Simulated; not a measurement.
# Collinear magnetic orders of VO, part 2 of 2

Aim: find out whether VO carries moments, and which collinear order costs least.

Plane-wave spin-polarised DFT; first run at LDA with U = 2.56 eV on V d; each input names its own settings.

So far, largest site moment (μB): step 2 (run 1 (ferro ++)) 2.30; step 3 (order 2, typed as antiferro +−) 2.20; step 4 (run 3 (antiferro q=(1/2,1/2,1/2) +−+−)) 2.24; step 5 (order 4, typed as antiferro q=(0,1/2,1/2) +−−+) 2.24; step 6 (order 5, typed as antiferro q=(0,0,1/2) +−+−) 2.21.

In doubt: couplings from runs with rigid moments are approximate, which bears on exchange couplings and what follows from them.

## Step 7: Start 6: antiferro q=(0,1/2,1/2) +−+−

The shells start from the occupation matrices of the lowest run so far, in the hope that the orders share one orbital state.

The cell is doubled to 8 atoms to hold this order.

input.yaml reads:

```yaml
crystal:
  lattice:
    - [1.5985415474, 0.9229183927, 4.7872648689]
    - [-3.1970830948, 1.8458367854, 9.5745297378]
    - [-1.5985415474, -0.9229183926, 9.5745297378]
  atoms:
    - { symbol: V, position: [0.5, 0.0, 0.5], spin: 2.0 }
    - { symbol: V, position: [0.5, 0.5, 0.5], spin: -2.0 }
    - { symbol: V, position: [0.0, 0.0, 0.0], spin: 2.0 }
    - { symbol: V, position: [0.0, 0.5, 0.0], spin: -2.0 }
    - { symbol: O, position: [0.25000333, 0.0, 0.25000333] }
    - { symbol: O, position: [0.25000333, 0.5, 0.25000333] }
    - { symbol: O, position: [0.74999667, 0.0, 0.74999667] }
    - { symbol: O, position: [0.74999667, 0.5, 0.74999667] }
magnetization:
  spin_polarized: true
kpoints:
  mp_grid: { grid: [12, 6, 12] }
hamiltonian:
  xc: lda
  hubbard:
    occupation_matrices:
      a0_more:
        matrix:
          - [0.9649, 0.0, 0.0, 0.0, 0.0]
          - [0.0, 0.4548, 0.0, 0.0, 0.3896]
          - [0.0, 0.0, 0.4548, 0.3896, 0.0]
          - [0.0, 0.0, 0.3896, 0.6739, 0.0]
          - [0.0, 0.3896, 0.0, 0.0, 0.6739]
      a0_less:
        matrix:
          - [0.0663, 0.0, 0.0, 0.0, 0.0]
          - [0.0, 0.0956, 0.0, 0.0, -0.0236]
          - [0.0, 0.0, 0.0956, -0.0236, 0.0]
          - [0.0, 0.0, -0.0236, 0.09, 0.0]
          - [0.0, -0.0236, 0.0, 0.0, 0.09]
      a1_more:
        matrix:
          - [0.9649, 0.0, 0.0, 0.0, 0.0]
          - [0.0, 0.4549, 0.0, 0.0, 0.3896]
          - [0.0, 0.0, 0.4549, 0.3896, 0.0]
          - [0.0, 0.0, 0.3896, 0.6738, 0.0]
          - [0.0, 0.3896, 0.0, 0.0, 0.6738]
      a1_less:
        matrix:
          - [0.0663, 0.0, 0.0, 0.0, 0.0]
          - [0.0, 0.0956, 0.0, 0.0, -0.0236]
          - [0.0, 0.0, 0.0956, -0.0236, 0.0]
          - [0.0, 0.0, -0.0236, 0.09, 0.0]
          - [0.0, -0.0236, 0.0, 0.0, 0.09]
    sites:
      - { site: 0, l: d, u_eff: 2.56, starting_ns: [{ spin: up, occupation_matrix: a0_more }, { spin: down, occupation_matrix: a0_less }] }
      - { site: 1, l: d, u_eff: 2.56, starting_ns: [{ spin: up, occupation_matrix: a0_less }, { spin: down, occupation_matrix: a0_more }] }
      - { site: 2, l: d, u_eff: 2.56, starting_ns: [{ spin: up, occupation_matrix: a1_more }, { spin: down, occupation_matrix: a1_less }] }
      - { site: 3, l: d, u_eff: 2.56, starting_ns: [{ spin: up, occupation_matrix: a1_less }, { spin: down, occupation_matrix: a1_more }] }
scf:
  occupations: { method: fermi_dirac, width: 0.02 }
  lower_state_search: "off"
checkpoint:
  write: ground.run
  compress: false
  write_wavefunctions: false
  write_every: 100000
```

Run with:

```bash
dft run input.yaml --threads 2 --pin off --max-ram 5120MiB --backend cpu --events-out ev --progress --plain --runs-dir out
```

Elapsed: 42 s, on 2 threads of Arm Neoverse V2, shared host; peak memory 1.7 GiB.

The run ends antiferromagnetic, with moments up to 2.20 μB, 139 meV an atom below the first run in free energy.

## Step 8: Run 7 (ferro ++)

An open shell under U can end in several orbital states, so this order is run again from the occupation matrices of the lowest run so far.

input.yaml reads:

```yaml
crystal:
  lattice:
    - [1.5985415474, 0.9229183927, 4.7872648689]
    - [-1.5985415474, 0.9229183927, 4.7872648689]
    - [0.0, -1.8458367853, 4.7872648689]
  atoms:
    - { symbol: V, position: [0.5, 0.5, 0.5], spin: 2.0 }
    - { symbol: V, position: [0.0, 0.0, 0.0], spin: 2.0 }
    - { symbol: O, position: [0.25000333, 0.25000333, 0.25000333] }
    - { symbol: O, position: [0.74999667, 0.74999667, 0.74999667] }
magnetization:
  spin_polarized: true
kpoints:
  mp_grid: { grid: [12, 12, 12] }
hamiltonian:
  xc: lda
  hubbard:
    occupation_matrices:
      a0_more:
        matrix:
          - [0.9649, 0.0, 0.0, 0.0, 0.0]
          - [0.0, 0.4548, 0.0, 0.0, 0.3896]
          - [0.0, 0.0, 0.4548, 0.3896, 0.0]
          - [0.0, 0.0, 0.3896, 0.6739, 0.0]
          - [0.0, 0.3896, 0.0, 0.0, 0.6739]
      a0_less:
        matrix:
          - [0.0663, 0.0, 0.0, 0.0, 0.0]
          - [0.0, 0.0956, 0.0, 0.0, -0.0236]
          - [0.0, 0.0, 0.0956, -0.0236, 0.0]
          - [0.0, 0.0, -0.0236, 0.09, 0.0]
          - [0.0, -0.0236, 0.0, 0.0, 0.09]
      a1_more:
        matrix:
          - [0.9649, 0.0, 0.0, 0.0, 0.0]
          - [0.0, 0.4549, 0.0, 0.0, 0.3896]
          - [0.0, 0.0, 0.4549, 0.3896, 0.0]
          - [0.0, 0.0, 0.3896, 0.6738, 0.0]
          - [0.0, 0.3896, 0.0, 0.0, 0.6738]
      a1_less:
        matrix:
          - [0.0663, 0.0, 0.0, 0.0, 0.0]
          - [0.0, 0.0956, 0.0, 0.0, -0.0236]
          - [0.0, 0.0, 0.0956, -0.0236, 0.0]
          - [0.0, 0.0, -0.0236, 0.09, 0.0]
          - [0.0, -0.0236, 0.0, 0.0, 0.09]
    sites:
      - { site: 0, l: d, u_eff: 2.56, starting_ns: [{ spin: up, occupation_matrix: a0_more }, { spin: down, occupation_matrix: a0_less }] }
      - { site: 1, l: d, u_eff: 2.56, starting_ns: [{ spin: up, occupation_matrix: a1_more }, { spin: down, occupation_matrix: a1_less }] }
scf:
  occupations: { method: fermi_dirac, width: 0.02 }
  lower_state_search: "off"
checkpoint:
  write: ground.run
  compress: false
  write_wavefunctions: false
  write_every: 100000
```

Wall time 13 s (2 threads); peak memory 0.6 GiB.

The run ends ferromagnetic, with moments up to 2.30 μB.

It ends on the same state as the earlier run of this order.

## Step 9: Ranking

Lowest of the starts tried; no proof of the ground state. Ranking, by row:

```tsv
typed order	final state	order kept	energy over the lowest (meV an atom)	energy (meV a magnetic atom)	largest moment (μB)	net moment (μB a cell)	atoms
antiferro +-	antiferromagnetic	yes	0	0	2.204	0	4
antiferro q=(0,1/2,1/2) +-+-	antiferromagnetic	yes	33.16	66.33	2.201	0	8
antiferro q=(0,0,1/2) +-+-	antiferromagnetic	yes	42.99	85.97	2.211	0	8
antiferro q=(0,1/2,1/2) +--+	antiferromagnetic	yes	60.64	121.3	2.235	0	8
antiferro q=(1/2,1/2,1/2) +-+-	antiferromagnetic	yes	77.88	155.8	2.237	0	8
ferro ++	ferromagnetic	yes	172.2	344.4	2.3	6	4
```

## Step 10: Against a Heisenberg model

Couplings from a run on the lowest state (rigid moments), the nearest shells, then any above a tenth of the largest J:

```tsv
pair	distance (Å)	mean J (meV)	range within the shell (meV)
V–V	3.02	-19.7	0
V–V	3.20	-7.70	0
V–V	4.40	-1.90	0
V–V	5.13	0.397	0
V–V	5.44	-0.00485	0
V–V	5.54	0.0372	0
V–V	6.05	0.710	0
V–V	6.39	0.0927	0
```

With E = −Σ J e·e over ordered pairs, summed pair by pair out to 9.75 Å, the orders cost (meV a magnetic atom):

```tsv
typed order	self-consistent	from the couplings
antiferro +-	0.0	0.0
antiferro q=(0,1/2,1/2) +-+-	66.3	45.3
antiferro q=(0,0,1/2) +-+-	86.0	79.0
antiferro q=(0,1/2,1/2) +--+	121.3	101.3
antiferro q=(1/2,1/2,1/2) +-+-	155.8	145.1
ferro ++	344.5	259.9
```

## Step 11: Outcome

```
lowest state found                : antiferromagnetic (typed antiferro +−)
largest site moment in that state : 2.20 μB
net moment a cell in that state   : 0 μB
next state                        : antiferromagnetic, 66.3 meV a magnetic atom higher
```

In words: Of the runs that finished, the antiferromagnetic state from the start «antiferro +−» lies lowest, with moments up to 2.20 μB, 66 meV a magnetic atom below the next, another antiferromagnetic state. The moments on V change by no more than 5 % between the orders, so they keep their size. The couplings rank the orders as the self-consistent runs do; the largest miss is 84.6 meV, on an order at 344 meV.

**Limits.** Only 6 distinct collinear end states were compared; further patterns, canted and longer-period orders are not in the ranking. The cell is a computed entry of a database, at its computed volume; whether it is the phase that this substance takes at low temperature was not checked, so the results belong to this structure alone. The program's own search for lower states was off in the run that this rests on.

[Logs and program files are shortened in this print: banners, set-up blocks, solver, clock and traceback lines can be left out without a mark of their own.]

[Logs are printed without paths, hosts, clocks, repeated set-up lines and the standing remarks that a program may print on its own settings, such as how far it seeks lower states.]

[Hosts, paths, dates, database ids (printed as entryN), source tags and the programs' standing remarks are cut or masked in the printed files.]

[Where a cell is said to come from a database of computed structures, the database is the Materials Project.]
